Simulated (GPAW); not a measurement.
# S K-edge XANES of SiS2 (I-42d), part 2 of 3

How does the S K edge of SiS2 (I-42d) move when the bonds are compressed or stretched?

GPAW 26.7.0; X-ray absorption from dipole matrix elements to empty bands, plane-wave PAW LDA.

So far. Step 2 (The field without a hole): The mesh shows a gap of 2.85 eV, so the hole is first treated in a charged cell, without the excited electron.

## (4) Spectrum with FCH, S atom 1

The holes are 5.4 Å apart. In GPAW the data set carries the hole's charge, so charge=0 means a charged cell and charge=-1 a neutral one. The excited electron is left out and a uniform background balances the charge. After the field has converged, empty bands are computed with the density fixed and the dipole matrix elements are summed.

The absorber has 2 Si at 2.13 Å (bent, 109°, site symmetry 2).

xas.py reads:

```python
import numpy as np
from ase import Atoms
from ase.parallel import parprint, paropen
from gpaw import GPAW, PW, FermiDirac, Mixer, MixerDif, setup_paths
from gpaw.test import gen
setup_paths.insert(0, '.')
gen('S', name='fch1s', xcname='LDA', corehole=(1, 0, 1), write_xml=True)
from gpaw.mpi import world
world.barrier()

atoms = Atoms('S4Si2',
    cell=[[0, -5.42, 0],
     [-5.42, 0, 0],
     [2.71, -2.71, -4.359]],
    scaled_positions=[[0.6478, 0.375, 0.25],
     [0.375, 0.1022, 0.75],
     [0.1022, 0.875, 0.25],
     [0.875, 0.6478, 0.75],
     [0.75, 0.75, 0.5],
     [0, 0, 0]],
    pbc=True)
atoms.calc = calc = GPAW(legacy_gpaw=True, mode=PW(430), xc='LDA', setups={0: 'fch1s'},
    kpts={'size': (4, 4, 4), 'gamma': True}, occupations=FermiDirac(0.02),
    charge=0, mixer=Mixer(0.1, 5, 50), maxiter=150,
    convergence={'density': 0.0001}, txt='scf.txt')
energy = atoms.get_potential_energy() + calc.get_reference_energy()
ef = calc.get_fermi_level()
out = dict(energy=energy, fermi=ef, forces=atoms.get_forces().tolist())
parprint(f'all-electron energy {energy:.4f} eV, Fermi level {ef:.4f} eV')
ev = np.array([[calc.get_eigenvalues(k, s) for k in range(len(calc.get_ibz_k_points()))] for s in range(calc.get_number_of_spins())])
out['homo'], out['lumo'], out['counts'] = ev[ev < ef].max(), ev[ev > ef].min(), sorted(set((ev < ef).sum((0, 2)).tolist()))
out['filled'] = (ev[:, 0] < ef).sum(1).tolist()

from ase.units import Ha
from gpaw.xas import dipole_matrix_elements
nb = int(calc.get_number_of_electrons() / 2) + 79
top, nb = nb, nb + 8 + nb // 12
nscf = calc.fixed_density(kpts={'size': (5, 5, 5), 'gamma': True}, nbands=nb,
    convergence={'bands': top, 'eigenstates': 1e-5}, maxiter=60, txt='nscf.txt')
cell = atoms.cell.array
ops = [cell.T @ U.T @ np.linalg.inv(cell.T) for U in nscf.wfs.kd.symmetry.op_scc]
filled = [16]  # bands filled in the ground state, by spin
E = np.arange(-6, 34, 0.1)
fwhm = np.interp(E, [4, 25], [0.9, 3.5])
Y, X, zero, highest = 0, 0, 1e9, 1e9
for spin in range(nscf.get_number_of_spins()):
    wfs = nscf.wfs
    A = dipole_matrix_elements(wfs.setups[0])
    eps = np.zeros((wfs.kd.nibzkpts, nb))
    d = np.zeros((3, A.shape[1], wfs.kd.nibzkpts, nb), complex)
    for kpt in wfs.kpt_u:
        if kpt.s == spin and 0 in kpt.P_ani:
            eps[kpt.k] = kpt.eps_n * Ha
            d[:, :, kpt.k] = (kpt.weight * wfs.nspins / 2) ** 0.5 * np.inner(A, kpt.P_ani[0])
    world.sum(eps)
    world.sum(d)
    T = np.einsum('amkn,bmkn->abkn', d, d.conj()).real
    T = sum(np.einsum('ai,ijkn,bj->abkn', R, T, R) for R in ops) / len(ops)
    empty = np.ones_like(eps, bool) & (np.arange(nb) >= filled[spin])
    zero, highest = min(zero, eps[empty].min()), min(highest, eps[:, top - 1].min())
    lines = [(eps, T, empty)] if spin == 0 else lines + [(eps, T, empty)]
for eps, T, empty in lines:
    f = np.einsum('aakn->akn', T).reshape(3, -1)
    x = eps.ravel() - zero
    w = np.interp(x, E, fwhm) / 2.35482
    g = np.exp(-0.5 * ((E[:, None] - x) / w) ** 2) / (w * (2 * np.pi) ** 0.5)
    Y = Y + (f * empty.ravel()) @ g.T
    X = X + (f * ~empty.ravel()) @ g.T
out.update(E=E.round(2).tolist(), xas=Y.tolist(), xes=X.tolist(), zero=zero, valid=highest - zero, nk=len(eps), nb=nb)
for i in range(0, len(E), 10):
    parprint(f'{E[i]:7.2f}', *(f'{v:10.3e}' for v in Y[:, i]))
import json
with paropen('out.json', 'w') as f:
    json.dump(out, f)
```

On the command line:

```console
$ OMP_NUM_THREADS=1 mpirun -n 2 gpaw python xas.py
```

Numbers of over 12 decimals in the logs are rounded to 6 here.

Log:

```text
Input parameters:
  convergence: {density: 0.0001}
  kpts: {gamma: True,
         size: (4, 4, 4)}
  maxiter: 150
  mixer: {backend: pulay,
          beta: 0.1,
          method: separate,
          nmaxold: 5,
          weight: 50}
  mode: {ecut: 430.0,
         name: pw}
  occupations: {fixmagmom: False,
                name: fermi-dirac,
                width: 0.02}
  setups: {0: fch1s}

Initialize ...

[... PAW data sets ...]

Reference energy: -56530.732274  # eV

Spin-paired calculation

[... convergence settings ...]
Symmetries present (total): 1
  [... symmetry matrices ...]

64 k-points: 4 x 4 x 4 Monkhorst-Pack grid + [1/8,1/8,1/8]
36 k-points in the irreducible part of the Brillouin zone
       k-points in crystal coordinates                weights
   0:     0.00000000    0.00000000    0.00000000          1/64
   1:     0.00000000    0.00000000    0.25000000          2/64
   2:     0.00000000    0.00000000    0.50000000          1/64
   3:     0.00000000    0.25000000   -0.25000000          2/64
   4:     0.00000000    0.25000000    0.00000000          2/64
   5:     0.00000000    0.25000000    0.25000000          2/64
   6:     0.00000000    0.25000000    0.50000000          2/64
   7:     0.00000000    0.50000000    0.00000000          1/64
   8:     0.00000000    0.50000000    0.25000000          2/64
   9:     0.00000000    0.50000000    0.50000000          1/64
          ...
  35:     0.50000000    0.50000000    0.50000000          1/64

Wave functions: Plane wave expansion
  Cutoff energy: 430.000 eV
  Number of coefficients (min, max): 2575, 2615
  Pulay-stress correction: 0.000000 eV/Ang^3 (de/decut=0.000000)
  Using FFTW library
  Wavefunction extrapolation:
    Improved wavefunction reuse through dual PAW basis

Occupation numbers: Fermi-Dirac:
  width: 0.0200  # eV

Eigensolver
   Davidson(niter=2)

Densities:
  Coarse grid: 27*27*28 grid
  Fine grid: 54*54*56 grid
  Total Charge: 1.000000

Density mixing:
  Method: separate
  Backend: pulay
  Linear mixing parameter: 0.1
  old densities: 5
  Width of damping distribution: 1.1
  Damping of long wavelength oscillations: 50

[... Hamiltonian set-up ...]
Number of atoms: 6
Number of atomic orbitals: 24
Number of bands in calculation: 24
Number of valence electrons: 32
Bands to converge: occupied

... initialized

Initializing position-dependent things.

Density initialized from atomic densities
Creating initial wave functions:
  24 bands from LCAO basis set

                     Si

           S

               S

           Si         S

             S

Atomic positions and initial magnetic moments

Positions:
   0 S     -1.355000   -4.188576   -1.089750    ( 0.0000,  0.0000,  0.0000)
   1 S      1.478576   -4.065000   -3.269250    ( 0.0000,  0.0000,  0.0000)
   2 S     -4.065000   -1.231424   -1.089750    ( 0.0000,  0.0000,  0.0000)
   3 S     -1.478576   -6.775000   -3.269250    ( 0.0000,  0.0000,  0.0000)
   4 Si    -2.710000   -5.420000   -2.179500    ( 0.0000,  0.0000,  0.0000)
   5 Si     0.000000    0.000000    0.000000    ( 0.0000,  0.0000,  0.0000)

Unit cell:
           periodic     x           y           z      points  spacing
  1. axis:    yes    0.000000   -5.420000    0.000000    27     0.1705
  2. axis:    yes   -5.420000    0.000000    0.000000    27     0.1705
  3. axis:    yes    2.710000   -2.710000   -4.359000    28     0.1557

  Lengths:   5.420000   5.420000   5.804230
  Angles:  117.833314  62.166686  90.000000

Effective grid spacing dv^(1/3) = 0.1844

iter:   1   -51.620645
iter:   2   -51.124235   -1.33  -0.94
iter:   3   -50.239143   -1.59  -0.99
iter:   4   -50.209278   -2.59  -1.24
iter:   5   -50.185236   -2.37  -1.36
iter:   6   -50.195603   -2.82  -2.01
iter:   7   -50.173745   -3.40  -2.00
iter:   8   -50.172311   -3.65  -2.43
iter:   9   -50.171528c  -4.30  -2.66
iter:  10   -50.171489c  -5.72  -3.10
iter:  11   -50.171478c  -5.18  -3.20
iter:  12   -50.171456c  -5.65  -3.38
iter:  13   -50.171449c  -6.80  -3.71
iter:  14   -50.171449c  -7.56c -3.84
iter:  15   -50.171449c  -8.11c -3.92
iter:  16   -50.171449c  -7.53c -4.02c

Converged after 16 iterations.

Dipole moment: (0.144169, -0.218583, 0.130568) |e|*Ang

Energy contributions relative to reference atoms: (reference = -56530.732274)

Kinetic:        +18.447843
Potential:      -34.500772
External:        +0.000000
XC:             -33.973940
Entropy (-ST):   -0.000000
Local:           -0.144579
SIC:             +0.000000
--------------------------
Free energy:    -50.171449
Extrapolated:   -50.171449

Showing only first 2 kpts
 Kpt  Band  Eigenvalues  Occupancy
  0    14      2.55962    2.00000
  0    15      2.72223    2.00000
  0    16      5.81705    0.00000
  0    17      6.65739    0.00000

  1    14      2.10796    2.00000
  1    15      2.70222    2.00000
  1    16      6.39439    0.00000
[...]
Fermi level: 4.37986

Gap: 2.736 eV
Transition (v -> c):
  (s=0, k=17, n=15, [0.25, 0.00, 0.50]) -> (s=0, k=0, n=16, [0.00, 0.00, 0.00])
Direct/indirect transitions are different
Direct gap: 2.815 eV
Transition at: (s=0, k=2, n=15, [0.00, 0.00, 0.50])

Forces in eV/Ang:
  0 S    -0.00000    0.64841    0.00000
  1 S    -0.28584    0.16236   -0.00680
  2 S    -0.00000    0.34088    0.00000
  3 S     0.28584    0.16236    0.00680
  4 Si   -1.15351   -0.65391   -1.03488
  5 Si    1.15351   -0.65391    1.03488
Scalar-relativistic atomic LDA calculation for S (Sulfur, Z=16)
Core hole in 1s state (1s occupation: 1.0)
450 radial gridpoints.
|------------------------------------------------|
|------------------------------------------------|
[... the atom generator's iteration count ...]

Energy contributions:
-------------------------
Kinetic:     +307.027779
XC:           -20.036781
Potential:   -593.463960
-------------------------
Total:       -306.472962

state      eigenvalue         ekin         rmax
-----------------------------------------------
1s^1.0 :   -94.587655   125.271961        0.063
2s^2.0 :    -9.346963    20.537295        0.374
2p^6.0 :    -7.528664    20.376522        0.303
3s^2.0 :    -1.141348     3.532854        1.290
3p^4.0 :    -0.722112     2.839097        1.384
-----------------------------------------------
(units: Bohr and Hartree)

Generating PAW setup
Kinetic energy of the core from tauc = 289.375410
Cutoffs:
rc(s)=1.840
rc(p)=1.850
rc(d)=1.700
rc(vbar)=1.720
rc(comp)=1.430
rc(nct)=1.850

Kinetic energy of the core states: 288.605682
Charge: 1.0
Core electrons: 9.0
Valence electrons: 6.0
Pseudo-core charge: 0.024693
Shape function alpha=4.890
Pseudo-electron charge 6.344591
state    eigenvalue         norm
--------------------------------
3s(2) :    -1.141348     1.235204
*s    :    -0.141348
3p(4) :    -0.722112     0.962372
*p    :     0.277888
*d    :     0.000000
--------------------------------

Diagonalizing with gridspacing h=0.050

state   all-electron     PAW
-------------------------------
3s:      -1.141348    -1.142157
3p:      -0.722112    -0.722797
*d:                   -0.153507
*f:                   -0.016109
-------------------------------
all-electron energy -56580.9037 eV, Fermi level 4.3799 eV
[...]
31.00  1.885e-06  2.184e-06  2.118e-06
  32.00  1.957e-06  2.203e-06  2.252e-06
  33.00  2.011e-06  2.214e-06  2.441e-06
```

Elapsed: 3.5 min, on 2 MPI ranks of Arm Neoverse V1, shared host; peak memory 0.44 GiB.

The S K spectrum, S atom 1, full core hole (charged cell) (energy from the lowest empty level; intensity scaled to a mean of 1 over the first 20 eV; polarised curves are means over the symmetry-equivalent atoms):

| E (eV) | isotropic | ε ⊥ c | ε ∥ c |
| --- | --- | --- | --- |
| -2.0 | 0.00 | 0.00 | 0.00 |
| -1.4 | 0.00 | 0.00 | 0.00 |
| -0.8 | 0.01 | 0.02 | 0.01 |
| -0.2 | 0.47 | 0.56 | 0.31 |
| 0.4 | 2.33 | 2.71 | 1.58 |
| 1.0 | 2.25 | 2.56 | 1.65 |
| 1.6 | 1.17 | 1.25 | 1.03 |
| 2.2 | 1.02 | 1.04 | 0.99 |
| 2.8 | 1.14 | 1.14 | 1.14 |
| 3.4 | 0.92 | 0.81 | 1.13 |
| 4.0 | 0.82 | 0.73 | 1.02 |
| 4.6 | 0.87 | 0.83 | 0.96 |
| 5.2 | 0.98 | 0.99 | 0.98 |
| 5.8 | 1.00 | 1.00 | 1.01 |
| 6.4 | 1.08 | 1.15 | 0.94 |
| 7.0 | 1.13 | 1.24 | 0.90 |
| 7.6 | 1.06 | 1.13 | 0.91 |
| 8.2 | 0.91 | 0.88 | 0.95 |
| 8.8 | 0.78 | 0.68 | 0.99 |
| 9.4 | 0.75 | 0.64 | 0.97 |
| 10.0 | 0.76 | 0.69 | 0.92 |
| 10.6 | 0.77 | 0.74 | 0.84 |
| 11.2 | 0.79 | 0.82 | 0.74 |
| 11.8 | 0.85 | 0.92 | 0.70 |
| 12.4 | 0.89 | 0.97 | 0.72 |
| 13.0 | 0.88 | 0.94 | 0.77 |
| 13.6 | 0.86 | 0.88 | 0.84 |
| 14.2 | 0.86 | 0.84 | 0.90 |
| 14.8 | 0.87 | 0.84 | 0.95 |
| 15.4 | 0.90 | 0.86 | 0.96 |
| 16.0 | 0.92 | 0.90 | 0.96 |
| 16.6 | 0.93 | 0.92 | 0.94 |
| 17.2 | 0.93 | 0.93 | 0.93 |
| 17.8 | 0.92 | 0.93 | 0.90 |
| 18.4 | 0.91 | 0.94 | 0.87 |
| 19.0 | 0.91 | 0.94 | 0.84 |
| 19.6 | 0.89 | 0.94 | 0.81 |
| 20.2 | 0.88 | 0.92 | 0.79 |
| 20.8 | 0.85 | 0.88 | 0.80 |
| 21.4 | 0.83 | 0.84 | 0.80 |
| 22.0 | 0.80 | 0.80 | 0.80 |
| 22.6 | 0.78 | 0.77 | 0.79 |
| 23.2 | 0.76 | 0.76 | 0.76 |
| 23.8 | 0.75 | 0.75 | 0.74 |
| 24.4 | 0.74 | 0.75 | 0.71 |
| 25.0 | 0.73 | 0.75 | 0.69 |
| 25.6 | 0.72 | 0.75 | 0.67 |
| 26.2 | 0.72 | 0.74 | 0.66 |
| 26.8 | 0.71 | 0.74 | 0.67 |
| 27.4 | 0.71 | 0.73 | 0.68 |
| 28.0 | 0.71 | 0.72 | 0.69 |
| 28.6 | 0.71 | 0.71 | 0.70 |
| 29.2 | 0.71 | 0.70 | 0.71 |
| 29.8 | 0.71 | 0.70 | 0.72 |

Main maxima below 24 eV (height): 0.7 eV (2.70), 2.8 eV (1.14), 7.0 eV (1.13) and 16.9 eV (0.93). A K edge sees empty p states on the absorber.

The hole costs E(hole) − E(ground) = 2469.19 eV, and the lowest empty level of the hole cell on the spectrum's mesh lies at 5.82 eV, which puts the zero at 2475.01 eV. One term is added: -16.82 eV, since the hole is spin-paired here and a spin-polarised one costs that much less in the free atom (computed apart). The photon energy is then 2458.18 eV. The functional and the charged cell's background leave an error in such absolute values: in the free atom LDA prices this hole 9.1 eV below PBE (computed apart), and PBE is itself good to a few eV.

## (5) Reference energy of the cell

The cell changes for the next run, so it gets a reference energy of its own.

The cell differs from the one that the last finished run ended in (a 5.420 → 5.309 Å, b 5.420 → 5.309 Å, c 5.804 → 5.686 Å).

scf.py reads:

```python
import numpy as np
from ase import Atoms
from ase.parallel import parprint, paropen
from gpaw import GPAW, PW, FermiDirac, Mixer, MixerDif, setup_paths
from gpaw.test import gen
setup_paths.insert(0, '.')
gen('S', name='nch1s', xcname='LDA', corehole=(1, 0, 0), write_xml=True)
from gpaw.mpi import world
world.barrier()

atoms = Atoms('S4Si2',
    cell=[[0, -5.30935671, 0],
     [-5.30935671, 0, 0],
     [2.65467835, -2.65467835, -4.27001585]],
    scaled_positions=[[0.6478, 0.375, 0.25],
     [0.375, 0.1022, 0.75],
     [0.1022, 0.875, 0.25],
     [0.875, 0.6478, 0.75],
     [0.75, 0.75, 0.5],
     [0, 0, 0]],
    pbc=True)
atoms.calc = calc = GPAW(legacy_gpaw=True, mode=PW(430), xc='LDA', setups={0: 'nch1s'},
    kpts={'size': (4, 4, 4), 'gamma': True}, occupations=FermiDirac(0.02),
    charge=0, mixer=Mixer(0.1, 5, 50), maxiter=150,
    convergence={'density': 0.0001}, txt='scf.txt')
energy = atoms.get_potential_energy() + calc.get_reference_energy()
ef = calc.get_fermi_level()
out = dict(energy=energy, fermi=ef, forces=atoms.get_forces().tolist())
parprint(f'all-electron energy {energy:.4f} eV, Fermi level {ef:.4f} eV')
ev = np.array([[calc.get_eigenvalues(k, s) for k in range(len(calc.get_ibz_k_points()))] for s in range(calc.get_number_of_spins())])
out['homo'], out['lumo'], out['counts'] = ev[ev < ef].max(), ev[ev > ef].min(), sorted(set((ev < ef).sum((0, 2)).tolist()))
out['filled'] = (ev[:, 0] < ef).sum(1).tolist()
import json
with paropen('out.json', 'w') as f:
    json.dump(out, f)
```

On the command line:

```console
$ OMP_NUM_THREADS=1 mpirun -n 2 gpaw python scf.py
```

Log:

```text
Input parameters:
  convergence: {density: 0.0001}
  kpts: {gamma: True,
         size: (4, 4, 4)}
  maxiter: 150
  mixer: {backend: pulay,
          beta: 0.1,
          method: separate,
          nmaxold: 5,
          weight: 50}
  mode: {ecut: 430.0,
         name: pw}
  occupations: {fixmagmom: False,
                name: fermi-dirac,
                width: 0.02}
  setups: {0: nch1s}

Initialize ...

[...]
--------------------------------
3s(2) :    -0.634959     1.191395
*s    :     0.365041
3p(4) :    -0.261139     0.997058
*p    :     0.738861
*d    :     0.000000
--------------------------------

Diagonalizing with gridspacing h=0.050

state   all-electron     PAW
-------------------------------
3s:      -0.634959    -0.635587
3p:      -0.261139    -0.261554
*d:                    0.043150
*f:                    0.074695
-------------------------------
all-electron energy -59049.9722 eV, Fermi level 4.7323 eV
[key lines of the parts left out:]
Converged after 13 iterations.
Dipole moment: (-0.017440, -0.017440, -0.000000) |e|*Ang
Free energy:    -34.210108
Fermi level: 4.73232
```

Run time: 26 s. Hardware: 2 MPI ranks; peak memory 0.22 GiB.

Reference energy: -59049.972 eV with the cores included.

## (6) Spectrum with FCH, S atom 1

Shorter bonds are expected to push antibonding states and scattering resonances up, and longer ones down; the cell is scaled to test that.

Changed against the first core-hole run: volume scale from 1 to 0.94.

Changes to xas.py since step 4:

```diff
@@ -11,5 +11,5 @@
 atoms = Atoms('S4Si2',
-    cell=[[0, -5.42, 0],
-     [-5.42, 0, 0],
-     [2.71, -2.71, -4.359]],
+    cell=[[0, -5.30935671, 0],
+     [-5.30935671, 0, 0],
+     [2.65467835, -2.65467835, -4.27001585]],
     scaled_positions=[[0.6478, 0.375, 0.25],
@@ -35,3 +35,3 @@
 from gpaw.xas import dipole_matrix_elements
-nb = int(calc.get_number_of_electrons() / 2) + 79
+nb = int(calc.get_number_of_electrons() / 2) + 75
 top, nb = nb, nb + 8 + nb // 12
```

On the command line:

```console
$ OMP_NUM_THREADS=1 mpirun -n 2 gpaw python xas.py
```

Log:

```text
Input parameters:
  convergence: {density: 0.0001}
  kpts: {gamma: True,
         size: (4, 4, 4)}
  maxiter: 150
  mixer: {backend: pulay,
          beta: 0.1,
          method: separate,
          nmaxold: 5,
          weight: 50}
  mode: {ecut: 430.0,
         name: pw}
  occupations: {fixmagmom: False,
                name: fermi-dirac,
                width: 0.02}
  setups: {0: fch1s}

Initialize ...

[...]
*p    :     0.277888
*d    :     0.000000
--------------------------------

Diagonalizing with gridspacing h=0.050

state   all-electron     PAW
-------------------------------
3s:      -1.141348    -1.142157
3p:      -0.722112    -0.722797
*d:                   -0.153507
*f:                   -0.016109
-------------------------------
all-electron energy -56581.4124 eV, Fermi level 5.0130 eV
[...]
32.00  1.872e-06  2.150e-06  2.090e-06
  33.00  1.931e-06  2.173e-06  2.185e-06
[key lines of the parts left out:]
Converged after 15 iterations.
Dipole moment: (0.082322, -0.276562, 0.131835) |e|*Ang
Free energy:    -50.680156
Fermi level: 5.01304
```

Run time: 3.2 min. Hardware: 2 MPI ranks; peak memory 0.42 GiB; 6.4 min of CPU time.

| E (eV) | first run | this run |
| --- | --- | --- |
| -2.0 | 0.00 | 0.00 |
| -1.0 | 0.00 | 0.00 |
| 0.0 | 0.99 | 0.34 |
| 1.0 | 2.25 | 2.30 |
| 2.0 | 1.01 | 1.24 |
| 3.0 | 1.11 | 1.11 |
| 4.0 | 0.82 | 0.84 |
| 5.0 | 0.95 | 0.97 |
| 6.0 | 1.03 | 1.02 |
| 7.0 | 1.13 | 1.13 |
| 8.0 | 0.96 | 1.05 |
| 9.0 | 0.76 | 0.82 |
| 10.0 | 0.76 | 0.76 |
| 11.0 | 0.78 | 0.78 |
| 12.0 | 0.86 | 0.83 |
| 13.0 | 0.88 | 0.92 |
| 14.0 | 0.86 | 0.90 |
| 15.0 | 0.88 | 0.89 |
| 16.0 | 0.92 | 0.91 |
| 17.0 | 0.93 | 0.93 |
| 18.0 | 0.92 | 0.93 |
| 19.0 | 0.91 | 0.91 |
| 20.0 | 0.88 | 0.89 |
| 21.0 | 0.84 | 0.86 |
| 22.0 | 0.80 | 0.83 |
| 23.0 | 0.77 | 0.79 |
| 24.0 | 0.74 | 0.76 |
| 25.0 | 0.73 | 0.74 |
| 26.0 | 0.72 | 0.73 |
| 27.0 | 0.71 | 0.72 |
| 28.0 | 0.71 | 0.71 |
| 29.0 | 0.71 | 0.71 |

Against the first run the r.m.s. difference is 20 %. A shift of +0.4 eV leaves 7 %. The highest intensity below 16 eV goes from 0.7 eV (2.70) to 1.0 eV (2.30).

The photon energy of the zero moves by -0.06 eV.

## (7) Cell without a hole, the energy reference

The cell changes for the next run, so it gets a reference energy of its own.

The cell differs from the one that the last finished run ended in (a 5.309 → 5.365 Å, b 5.309 → 5.365 Å, c 5.686 → 5.746 Å).

Changes to scf.py since step 5:

```diff
@@ -11,5 +11,5 @@
 atoms = Atoms('S4Si2',
-    cell=[[0, -5.30935671, 0],
-     [-5.30935671, 0, 0],
-     [2.65467835, -2.65467835, -4.27001585]],
+    cell=[[0, -5.36524878, 0],
+     [-5.36524878, 0, 0],
+     [2.68262439, -2.68262439, -4.31496669]],
     scaled_positions=[[0.6478, 0.375, 0.25],
```

On the command line:

```console
$ OMP_NUM_THREADS=1 mpirun -n 2 gpaw python scf.py
```

Log:

```text
Input parameters:
  convergence: {density: 0.0001}
  kpts: {gamma: True,
         size: (4, 4, 4)}
  maxiter: 150
  mixer: {backend: pulay,
          beta: 0.1,
          method: separate,
          nmaxold: 5,
          weight: 50}
  mode: {ecut: 430.0,
         name: pw}
  occupations: {fixmagmom: False,
                name: fermi-dirac,
                width: 0.02}
  setups: {0: nch1s}

Initialize ...

[...]
--------------------------------
3s(2) :    -0.634959     1.191395
*s    :     0.365041
3p(4) :    -0.261139     0.997058
*p    :     0.738861
*d    :     0.000000
--------------------------------

Diagonalizing with gridspacing h=0.050

state   all-electron     PAW
-------------------------------
3s:      -0.634959    -0.635587
3p:      -0.261139    -0.261554
*d:                    0.043150
*f:                    0.074695
-------------------------------
all-electron energy -59050.0677 eV, Fermi level 4.4750 eV
[key lines of the parts left out:]
Converged after 13 iterations.
Dipole moment: (0.015920, 0.015920, -0.000000) |e|*Ang
Free energy:    -34.305607
Fermi level: 4.47495
```

Run time: 26 s. Hardware: 2 MPI ranks; peak memory 0.22 GiB; 52 s of CPU time.

Reference energy: -59050.068 eV with the cores included.

(Continued in part 3 of 3.)

[Banner, clock and machine lines of the logs are left out without a mark of their own.]

[Logs are printed without paths, hosts, clocks, repeated set-up lines and the standing remarks that a program may print on its own settings, such as how far it seeks lower states.]

[Hosts, paths, dates, database ids (printed as entryN), source tags and the programs' standing remarks are cut or masked in the printed files.]

[Lists of maxima count a maximum above −3 eV only where it reaches 4 % of the highest in the window and stands out from its surroundings by 2 % of it (1.5 % where it reaches 55 %); shoulders and weaker maxima are passed over, and of the rest the first, up to two pre-edge ones and the few strongest are named.]
